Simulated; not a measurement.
## What other settings do to the phonons of MgO (Periclase, Fm-3m)

Aim: a phonon run on MgO (Periclase, Fm-3m) at the usual settings, then tests of other inputs against it.

Method: DFT LDA, scalar-relativistic, plane waves, PAW; PAW set soft_1.

The database entry behind the starting cell differs from later determinations by our own check (about 0.1 % long), so it need not match the best structure at ambient conditions.

**1. The structure**

It takes space group Fm-3m (No. 225, cubic). The conventional cell has a = 4.161 Å, b = 4.161 Å, c = 4.161 Å, α = 90.00°, β = 90.00°, γ = 90.00°. Nearest to Mg lie 6 O at 2.08 Å. O has 6 Mg at 2.08 Å nearest. Farther neighbours and most contacts between anions are not listed.

**2. Zone-centre response**

The cell comes from relaxations at this level that are not shown. The zone centre comes first: it holds the modes that light can see, as far as symmetry allows. The response to a homogeneous field gives the Born charges and the dielectric tensor, and its change with displacement the Raman tensors.

File input.yaml:

```yaml
crystal:
  lattice:
    - [0.0, 2.0803324556, 2.0803324556]
    - [2.0803324556, 0.0, 2.0803324556]
    - [2.0803324556, 2.0803324556, 0.0]
  atoms:
    - { symbol: Mg, position: [0.0, 0.0, 0.0] }
    - { symbol: O, position: [0.5, 0.5, 0.5] }
kpoints:
  mp_grid: { grid: [8, 8, 8] }
hamiltonian:
  xc: lda
  pseudopotentials: { kind: paw, paw: { folder: soft_1 }, xc_functional: pbe }
scf:
  occupations: { method: fixed }
output:
  eigenvalues: true
phonons:
  method: dfpt
  dielectric: true
  rigid_motions: translations
  raman: true
```

Run with:

```bash
> dft run input.yaml --threads 4 --pin off --max-ram 10240MiB --backend cpu --events-out ev --progress --plain --runs-dir out
```

Numbers of over 12 decimals in the logs are rounded to 6 here.

What it wrote:

```text
Engine: dft, aarch64-unknown-linux-gnu
Pseudopotentials: kind: paw
Pseudopotential: Mg, paw, valence charge 10, recommended cutoff 420 eV (normal), soft_1/Mg.paw
Pseudopotential: O, paw, valence charge 6, recommended cutoff 420 eV (normal), soft_1/O.paw
Functional definition: SPW92
  exchange = slater_x
  correlation = pw_c
Crystal: 2 atoms, lattice volume = 18.006 Å³
Basis set: ecut = 420 eV, 339 PW (Γ), exchange–correlation on 40×40×40 points (8 copies of the dense FFT grid, shifted against one another)
Bands: 12, of which v1, the nominal top of the filled ones, is band 8 counted from 1 (7 counted from 0)
Symmetry: 48 space group operations
k-points: 59 of 512 (irreducible under 8 space group operations, time reversal used)
Non-local potential: Mg, projectors of the file, l = 0: 3, l = 1: 2, l = 2: 1
Non-local potential: O, projectors of the file, l = 0: 2, l = 1: 2, l = 2: 1
PAW form: soft (Blöchl's): semilocal exchange-correlation on the pseudo side does not see the compensation charge
PAW frozen core: Mg, regenerated for the run's functional, and the local potential with it (the file was generated under x = pbe(κ = 0.804, μ = 0.219515), c = pbe(β = 0.066725))
PAW frozen core: O, regenerated for the run's functional, and the local potential with it (the file was generated under x = pbe(κ = 0.804, μ = 0.219515), c = pbe(β = 0.066725))
PAW one-centre angular grid: Mg, 110 points (default); XC on 64 Gauss nodes
PAW one-centre angular grid: O, 110 points (default); XC on 64 Gauss nodes
Initial density: superposition of atomic densities (chi_scale 0.1, normalization cell, long waves kept (reshape's long-wave potential 0.00 eV rms))
Initial wavefunctions: pseudopotential atomic-orbital guess
Functional: x = slater, c = lda
SCF iter   1: F=—  HF=-2460.106160 eV  |F-HF|=—  |Δ(HF+E_count)|=         —  Δρ=6.81e-2  dr2=4.35e-1  ethr=3.10e-3  ⟨swp⟩=4.4  Hψ=3793  notcnv=0  defer=64
preconditioner: auto → none  [insulator: Δε(μ)=4.816 eV  Ē_g=18.551 eV  n_scr=8 (ndim 8)  ℏωp=24.8 eV  f_vac=0.000  ε∞_Penn≈2.8]
SCF iter   2: F=—  HF=-2460.042717 eV  |F-HF|=—  |Δ(HF+E_count)|=   6.34e-2  Δρ=2.62e-2  dr2=7.46e-2  ethr=2.72e-3  ⟨swp⟩=2.7  Hψ=1448  notcnv=0  defer=97
SCF iter   3: F=—  HF=-2460.064887 eV  |F-HF|=—  |Δ(HF+E_count)|=   2.22e-2  Δρ=1.17e-2  dr2=1.43e-2  ethr=4.66e-4  ⟨swp⟩=2.7  Hψ=1163  notcnv=0  defer=114
SCF iter   4: F=—  HF=-2460.062353 eV  |F-HF|=—  |Δ(HF+E_count)|=   2.53e-3  Δρ=2.98e-3  dr2=1.32e-3  ethr=8.92e-5  ⟨swp⟩=2.1  Hψ=1052  notcnv=0  defer=116
SCF iter   5: F=—  HF=-2460.062345 eV  |F-HF|=—  |Δ(HF+E_count)|=   8.18e-6  Δρ=5.69e-4  dr2=4.43e-5  ethr=8.27e-6  ⟨swp⟩=2.4  Hψ=1075  notcnv=0  defer=116
SCF iter   6: F=—  HF=-2460.062358 eV  |F-HF|=—  |Δ(HF+E_count)|=   1.30e-5  Δρ=5.51e-5  dr2=3.15e-7  ethr=2.77e-7  ⟨swp⟩=2.2  Hψ=957  notcnv=0  defer=3
SCF iter   7: F=—  HF=-2460.062360 eV  |F-HF|=—  |Δ(HF+E_count)|=   1.88e-6  Δρ=4.14e-6  dr2=1.07e-9  ethr=1.97e-9  ⟨swp⟩=2.0  Hψ=1178  notcnv=0
SCF iter   8: F=-2460.062360 eV  HF=-2460.062360 eV  |F-HF|=1.64e-11  |Δ(HF+E_count)|=  3.77e-10  Δρ=4.02e-7  dr2=1.64e-11  ethr=1.00e-12  ⟨swp⟩=7.0  Hψ=3850  notcnv=0
SCF 1 converged in 8 iterations: F = -2460.062360 eV  dr2 = 1.64e-11
  greatest PAW one-centre occupation: 1.000 electrons in one spin orbital (limit 2), on the Mg atom at site 0 (counted from 0), in its partial waves of l = 1
DFPT response loops at Γ: preconditioner auto → none (the input reference at scf.mixing.eps_inf says where Resta's filter doesn't serve); β = 0.50; Broyden in place of MSR1
── the response to a field inside a basis, on 10×10×10 k-points: an SCF that follows is theirs, and a resumed run solves both again ──
Bands: 9, of which v1, the nominal top of the filled ones, is band 8 counted from 1 (7 counted from 0)
k-points: 110 of 1000 (irreducible under 12 space group operations)
Initial density: handed on by an earlier stage of this run
Initial wavefunctions: pseudopotential atomic-orbital guess (no wavefunctions were taken with the density)
Eigensolver: Dense (110 Hₖ)
SCF iter   1: F=—  HF=-2460.065090 eV  |F-HF|=—  |Δ(HF+E_count)|=         —  Δρ=8.83e-4  dr2=1.89e-5  ethr=1.00e-1
preconditioner: auto → none  [insulator: Δε(μ)=5.221 eV  Ē_g=14.757 eV  n_scr=8 (ndim 8)  ℏωp=24.8 eV  f_vac=0.000  ε∞_Penn≈3.8]
SCF iter   2: F=—  HF=-2460.065087 eV  |F-HF|=—  |Δ(HF+E_count)|=   2.92e-6  Δρ=3.96e-4  dr2=5.67e-6  ethr=1.18e-7
SCF iter   3: F=—  HF=-2460.065087 eV  |F-HF|=—  |Δ(HF+E_count)|=   6.55e-9  Δρ=1.79e-4  dr2=1.75e-6  ethr=3.55e-8
SCF iter   4: F=—  HF=-2460.065087 eV  |F-HF|=—  |Δ(HF+E_count)|=   4.28e-7  Δρ=1.21e-5  dr2=6.60e-9  ethr=1.09e-8
SCF iter   5: F=-2460.065087 eV  HF=-2460.065087 eV  |F-HF|=1.18e-11  |Δ(HF+E_count)|=   1.11e-9  Δρ=4.04e-7  dr2=9.37e-12  ethr=4.12e-11
SCF 1 converged in 5 iterations: F = -2460.065087 eV  dr2 = 9.37e-12
DFPT response loops at Γ: mixed as the last ones told, above
DFPT response loops at Γ: mixed as the last ones told, above
SCF converged after 8 iterations
Free energy (F): -2460.062360 eV
Harris-Foulkes:  -2460.062360 eV  (|F-HF|=1.64e-11)
Internal energy: -2460.062360 eV  (E = F + TS)
E sigma→0 (E₀):  -2460.062360 eV
Fermi energy:    8.145134 eV
--- Per-component energies (eV) ---
  E_band       = -289.093696
  E_kinetic    = 243.460980
  E_local      = -1668.331108  (includes V_loc(G=0)·N_el)
  E_nonlocal   = 249.451125
  E_hartree    = 551.050156
  E_xc         = -99.495882
  E_vxc        = -128.368859  (∫ρ·V_xc dr)
  E_paw        = -431.151503  (= ΣΔE_a)
  E_vpaw       = -87.406973  (= ΣTr[D̂ρ^β])
  E_aug_tail   = 0.000831  (compensation charges beyond the density's cutoff)
  E_ewald      = -1305.294361
  E_core_change = 0.247401  (= ΣΔE_core)
  E_smearing   = -0.000000  (= −TS)
  E_closure    = 0.000000  (closes the sum)
  Σ components = -2460.062360   (vs F -2460.062360, Δ=0.00e0)
--- Band table (eV; the first three rows and the last of 59) ---
  k-point 0: bands = [... 4 lower, -9.0480, 8.1451, 8.1451, 8.1451, 13.1739, 23.8866, 23.8866, 23.8866]
  k-point 1: bands = [... 4 lower, -8.8604, 7.1699, 8.0345, 8.0345, 14.0729, 22.2221, 24.2619, 24.2619]
  k-point 2: bands = [... 4 lower, -8.3711, 5.3894, 7.7793, 7.7793, 15.4695, 20.7375, 24.8150, 24.8150]
  k-point 58: bands = [... 4 lower, -7.2431, 5.0449, 5.0449, 6.2761, 19.8487, 19.8487, 20.4671, 23.8941]
--- Phonons (Γ-DFPT): 2 representative perturbations + reference, on 59 of 512 k-points (Σ response iterations 6) ---
  k mesh reduced under 8 symmetry operations, with k and −k counted as one. Each operation leaves every solved perturbation unchanged. A smaller set is not considered because the run solves the response to a homogeneous field
  ASR residual: 2.127e-4 → 0.000e0 eV/Å²; symmetrization residual: 5.615e-7 eV/Å²
  ASR residual per site (eV/Å²): 1.68e-4 2.13e-4
  Γ frequencies (cm⁻¹): 0.00 0.00 0.00 407.07 407.07 407.07
  ε∞ (high-frequency dielectric tensor):
        3.183348     0.000000    -0.000000
        0.000000     3.183348     0.000000
       -0.000000     0.000000     3.183348
  ε⁰ (static dielectric tensor: ions relaxed, cell fixed):
        9.803602     0.000000     0.000000
        0.000000     9.803602     0.000000
        0.000000     0.000000     9.803602
  ε⁰ − ε∞ (ionic part):
        6.620253    -0.000000     0.000000
       -0.000000     6.620253     0.000000
        0.000000     0.000000     6.620253
  softest optical mode at Γ: 407.07 cm⁻¹; the repairs (sum rule, projections) moved no ω² at Γ by more than (1.92 cm⁻¹)²
  Born effective charges Z* (e; rows j = field, columns β = displacement):
    site 0:
         1.96804   -0.00000   -0.00000
         0.00000    1.96804   -0.00000
         0.00000    0.00000    1.96804
    site 1:
        -1.96804    0.00000    0.00000
        -0.00000   -1.96804    0.00000
        -0.00000   -0.00000   -1.96804
  Z* charge neutrality: 5.138e-4 e pre-enforcement
  solved inside a basis spanned on kpoints, on 10×10×10 k-points: ε∞ is read to err by 6.8e-3, Z* by 1.1e-2 e (field_mesh: kpoints solves on kpoints); Z* is corrected for what the basis lacks
  Raman tensors (in the event stream and the table raman_tensors.tsv): an entry may err by 1.7e-4 Å², one of the second-order susceptibility by 6.1e-21 pm/V (basis, points and sum rule); their sum over the sites missed zero by 9.044e-23 Å² ahead of its enforcement
  optical modes at Γ without the LO–TO term, one row a degenerate level:
      ω (cm⁻¹)  modes    IR ((D/Å)²/amu)  static Raman (Å⁴/amu)  depolarisation
        407.07      3            27.7851                 0.0000               —
  optical modes at Γ + LO–TO along q̂ = [1.0000, 0.0000, 0.0000]:
      ω (cm⁻¹)  modes    IR ((D/Å)²/amu)  static Raman (Å⁴/amu)  depolarisation
        407.07      2            18.5234                 0.0000               —
        714.37      1             9.2617                 0.0000               —
  optical modes at Γ + LO–TO along q̂ = [0.0000, 1.0000, 0.0000]:
      ω (cm⁻¹)  modes    IR ((D/Å)²/amu)  static Raman (Å⁴/amu)  depolarisation
        407.07      2            18.5234                 0.0000               —
        714.37      1             9.2617                 0.0000               —
  optical modes at Γ + LO–TO along q̂ = [0.0000, 0.0000, 1.0000]:
      ω (cm⁻¹)  modes    IR ((D/Å)²/amu)  static Raman (Å⁴/amu)  depolarisation
        407.07      2            18.5234                 0.0000               —
        714.37      1             9.2617                 0.0000               —
```

Elapsed: 26 s, on 4 threads of Arm Neoverse V2, shared host; peak memory 0.67 GiB; 98 s of CPU time.

Numbers from this step:

| Property | Result |
| --- | --- |
| gap on the k-mesh | 5.029 eV |
| volume per atom | 9.003 Å³ |
| sum-rule residual before enforcement | 2.13e-4 eV/Å² |
| miss of the charge sum rule | 5.14e-4 e |
| estimated error of the dielectric tensor | 0.006796 |
| estimated error of the Born charges | 0.01084 e |
| point group | m-3m |
| highest optical mode at the zone centre (no LO-TO term) | 407.1 cm⁻¹ |
| lowest optical zone-centre mode | 407.1 cm⁻¹ |
| mean high-frequency dielectric constant | 3.183 |
| largest Born charge (third of the trace) | 1.968 e |
| mean static dielectric constant | 9.804 |
| top of the zone-centre spectrum with the field | 714.4 cm⁻¹ |

Without the LO-TO term. Patterns of degenerate modes are one choice out of their space. Modes at Γ, with each element's share of the kinetic energy:

```tsv
mode	frequency (cm⁻¹)	symmetry	Mg %	O %
1	0.0	acoustic	60	40
2	0.0	acoustic	60	40
3	0.0	acoustic	60	40
4	407.1	T1u	40	60
5	407.1	T1u	40	60
6	407.1	T1u	40	60
```

Displacements in mode 5 (407.1 cm⁻¹), the largest set to 1:
```
Mg1  0.00  0.00 -0.66
O2   0.00  0.00  1.00
```

Before it was imposed, the acoustic sum rule was missed by 2.1e-4 eV/Å² and the charge sum rule by 5.1e-4 e. Small misses are needed for a sound result but don't prove that mesh and cutoff are converged. The lowest optical mode is real, 407 cm⁻¹.

**3. Response at finite wavevector**

Stability and thermal properties need the whole zone. Linear response on a 4×4×4 q mesh gives force constants as far as a supercell of that size would, and the tensors from the zone-centre run are typed in so that the long-range dipole term is interpolated apart.

input.yaml, the sections that differ from step 2:

```yaml
phonons:
  method: dfpt
  qmesh: [4, 4, 4]
  temperatures: { t_max: 1000, t_step: 50 }
  qpath:
    path:
      - [[0.0, 0.0, 0.0], [0.5, 0.0, 0.5], [0.625, 0.25, 0.625]]
      - [[0.375, 0.375, 0.75], [0.0, 0.0, 0.0], [0.5, 0.5, 0.5], [0.5, 0.25, 0.75], [0.5, 0.0, 0.5]]
    npoints: 10
  non_analytic_term:
    high_frequency_dielectric_tensor: [[3.1833, 0.0, 0.0], [0.0, 3.1833, 0.0], [0.0, 0.0, 3.1833]]
    born_effective_charges:
      - { species: Mg, tensor: [[1.968, 0.0, 0.0], [0.0, 1.968, 0.0], [0.0, 0.0, 1.968]] }
      - { species: O, tensor: [[-1.968, 0.0, 0.0], [0.0, -1.968, 0.0], [0.0, 0.0, -1.968]] }
    source: "zone-centre run at this cell"
# crystal, kpoints, hamiltonian, scf, output: as in step 2
```

What it wrote:

```text
[...]
Crystal: 2 atoms, lattice volume = 18.006 Å³
Basis set: ecut = 420 eV, 339 PW (Γ), exchange–correlation on 40×40×40 points (8 copies of the dense FFT grid, shifted against one another)
Bands: 12, of which v1, the nominal top of the filled ones, is band 8 counted from 1 (7 counted from 0)
Symmetry: 48 space group operations
k-points: 29 of 512
[...]
SCF iter   1: F=—  HF=-2460.106123 eV  |F-HF|=—  |Δ(HF+E_count)|=         —  Δρ=6.81e-2  dr2=4.35e-1  ethr=3.10e-3  ⟨swp⟩=4.4  Hψ=1861  notcnv=0  defer=33
[...]
SCF iter   9: F=-2460.062360 eV  HF=-2460.062360 eV  |F-HF|=0.00e0  |Δ(HF+E_count)|=  6.37e-12  Δρ=1.91e-8  dr2=1.75e-14  ethr=1.00e-12  ⟨swp⟩=6.1  Hψ=1673  notcnv=0
SCF 1 converged in 9 iterations: F = -2460.062360 eV  dr2 = 1.75e-14
[...]
NSCF: frozen V_eff on 29 k-points
[...]
DFPT response loops at q = (0, 0, 0) (fractional): preconditioner auto → none (the input reference at scf.mixing.eps_inf says where Resta's filter doesn't serve); β = 0.50; Broyden in place of MSR1
[...]
SCF converged after 9 iterations
Free energy (F): -2460.062360 eV
[...]
Internal energy: -2460.062360 eV  (E = F + TS)
E sigma→0 (E₀):  -2460.062360 eV
Fermi energy:    8.145138 eV
[...]
--- Band table (eV; the first three rows and the last of 29) ---
  k-point 0: bands = [... 4 lower, -9.0480, 8.1451, 8.1451, 8.1451, 13.1739, 23.8866, 23.8866, 23.8866]
  k-point 1: bands = [... 4 lower, -8.8604, 7.1699, 8.0345, 8.0345, 14.0729, 22.2221, 24.2619, 24.2619]
  k-point 2: bands = [... 4 lower, -8.3711, 5.3894, 7.7793, 7.7793, 15.4695, 20.7375, 24.8150, 24.8150]
  k-point 28: bands = [... 4 lower, -7.2431, 5.0449, 5.0449, 6.2761, 19.8487, 19.8487, 20.4671, 23.8941]
--- Phonons (Γ-DFPT): 2 representative perturbations + reference (Σ response iterations 6) ---
  ASR residual: 1.036e-5 → 0.000e0 eV/Å²; symmetrization residual: 5.791e-7 eV/Å²
  ASR residual per site (eV/Å²): 1.04e-5 4.03e-6
  Γ frequencies (cm⁻¹): 0.00 0.00 0.00 407.07 407.07 407.07
--- Phonons (arbitrary-q DFPT): 8 irreducible q on the 4×4×4 mesh ---
  q = [0.0000, 0.0000, 0.0000] (star 1, of the zone-centre solve; hermiticity 1.97e-7, symmetrization 4.27e-13): 0.00 0.00 0.00 407.07 407.07 407.07
  q = [0.0000, 0.0000, 0.2500] (star 8, 2 solved perturbations on 288 of 512 k-point pairs; hermiticity 2.10e-7, symmetrization 6.55e-8): 186.91 186.91 329.38 396.81 396.81 680.41
[...]
q = [0.0000, 0.2500, 0.2500] (star 6, 4 solved perturbations in 528 linear systems a pass and spin channel, the states on 164 of 512 k-point pairs; hermiticity 1.19e-7, symmetrization 2.29e-8): 218.38 218.38 334.09 431.16 431.16 624.25
[...]
sum rule: each row above includes the acoustic sum rule's correction from the zone centre's row sums; it moved no ω² by more than (0.34 cm⁻¹)²
  mesh force constants: q→R imaginary residual 2.12e-18; ASR residual 1.036e-5 → 0.000e0 eV/Å²; symmetrization residual 5.329e-15 eV/Å²
  interpolated dispersion: 63 rows × 6 modes
  density of states and harmonic sums: on the 28×28×28 q-mesh, interpolated from the force constants of a 4×4×4 supercell (with the dipole–dipole term of supplied tensors)
  largest difference from the sums on the solved wave vectors: F 7.67e-3 eV, S 1.18e-5 and C_V 3.95e-6 eV/K
  zero-point energy: 0.149844 eV/cell   skipped modes (ω ≤ 0): 3   left out of the sums: 2.28e-5 of the cell's modes: C_V's classical limit lies that fraction below 3 k_B per atom; for a crystal, a wire or a layer, F and S can be off by more, and a phonons.interpolated_qmesh denser along its periods is the remedy for the sampling
```

Run time: 17 s. Hardware: 4 threads; peak memory 0.54 GiB; 64 s of CPU time.

Numbers from this step:

* sum-rule residual before enforcement: 1.04e-5 eV/Å²
* lowest frequency on the path: 0 cm⁻¹
* highest frequency on the path or at a solved wavevector: 714.4 cm⁻¹
* mean frequency: 402.9 cm⁻¹
* Debye temperature (second moment): 778 K
* logarithmic mean frequency: 384.5 cm⁻¹
* lowest mode on the q mesh (acoustic modes at Γ apart): 186.9 cm⁻¹
* zero-point energy per atom: 74.92 meV
* heat capacity at 300 K: 18.31 J/(mol atoms K)
* vibrational entropy at 300 K: 13.40 J/(mol atoms K)

Frequencies (cm⁻¹) solved at each irreducible wavevector; negative means imaginary. Frequencies by wavevector, by row:

```tsv
q in reciprocal lattice units	star	mode 1	mode 2	mode 3	mode 4	mode 5	mode 6
0 0 0	1	0	0	0	407.1	407.1	407.1
0 0 0.25	8	186.9	186.9	329.4	396.8	396.8	680.4
0 0 -0.5	4	283.4	283.4	369.2	369.2	550.9	574.4
0 0.25 0.25	6	218.4	218.4	334.1	431.2	431.2	624.2
0 0.25 -0.5	24	284.1	334.6	419.4	445.5	453.7	560.2
0 0.25 -0.25	12	273.8	323.1	378.4	418.7	467.7	591.3
0 -0.5 -0.5	3	291.8	291.8	431	456.2	456.2	552.7
0.25 -0.5 -0.25	6	352.1	380.7	380.7	448	505.6	505.6
```

Symmetry leaves 8 wavevectors to solve. The lowest mode among them, the acoustic zeros apart, lies at q = (0, 0, 0.25) and is real, 187 cm⁻¹.

**4. Test: a supercell key**

The change under test: a supercell key. Against the base run the input also has no typed dielectric and Born tensors, no q mesh and a cap on SCF iterations.

This step: DFT LDA, scalar-relativistic, plane waves, PAW.

input.yaml, the sections that differ from step 3:

```yaml
scf:
  occupations: { method: fixed }
  max_iter: 100
phonons:
  method: dfpt
  supercell: [2, 2, 2]
# crystal, kpoints, hamiltonian, output: as in step 3
```

What it wrote:

```text
Error: invalid value for `phonons.supercell`: set with method: dfpt — a finite-displacement knob: the key is read under method: fd alone, which displaces atoms in that supercell; dfpt displaces nothing. How far the force constants reach is set under fd by supercell's repeats or qmesh's divisions, and under dfpt by the divisions of qmesh, the mesh of wave vectors that it solves, the costly one; without qmesh dfpt forms no density of states and no thermodynamic sums. Remove supercell
```

Wall time 0.02 s (4 threads); peak memory 0.032 GiB.

The program refused the input before any cycle.

The program's message: “Error: invalid value for `phonons.supercell`: set with method: dfpt — a finite-displacement knob: the key is read under method: fd alone, which displaces atoms in that supercell; dfpt displaces nothin …”

The fault put into the input: a supercell asked of linear response.

(Continued in part 2 of 2.)

[Logs are printed without paths, hosts, clocks, repeated set-up lines and the standing remarks that a program may print on its own settings, such as how far it seeks lower states.]

[Hosts, paths, dates, database ids (printed as entryN), source tags and the programs' standing remarks are cut or masked in the printed files.]
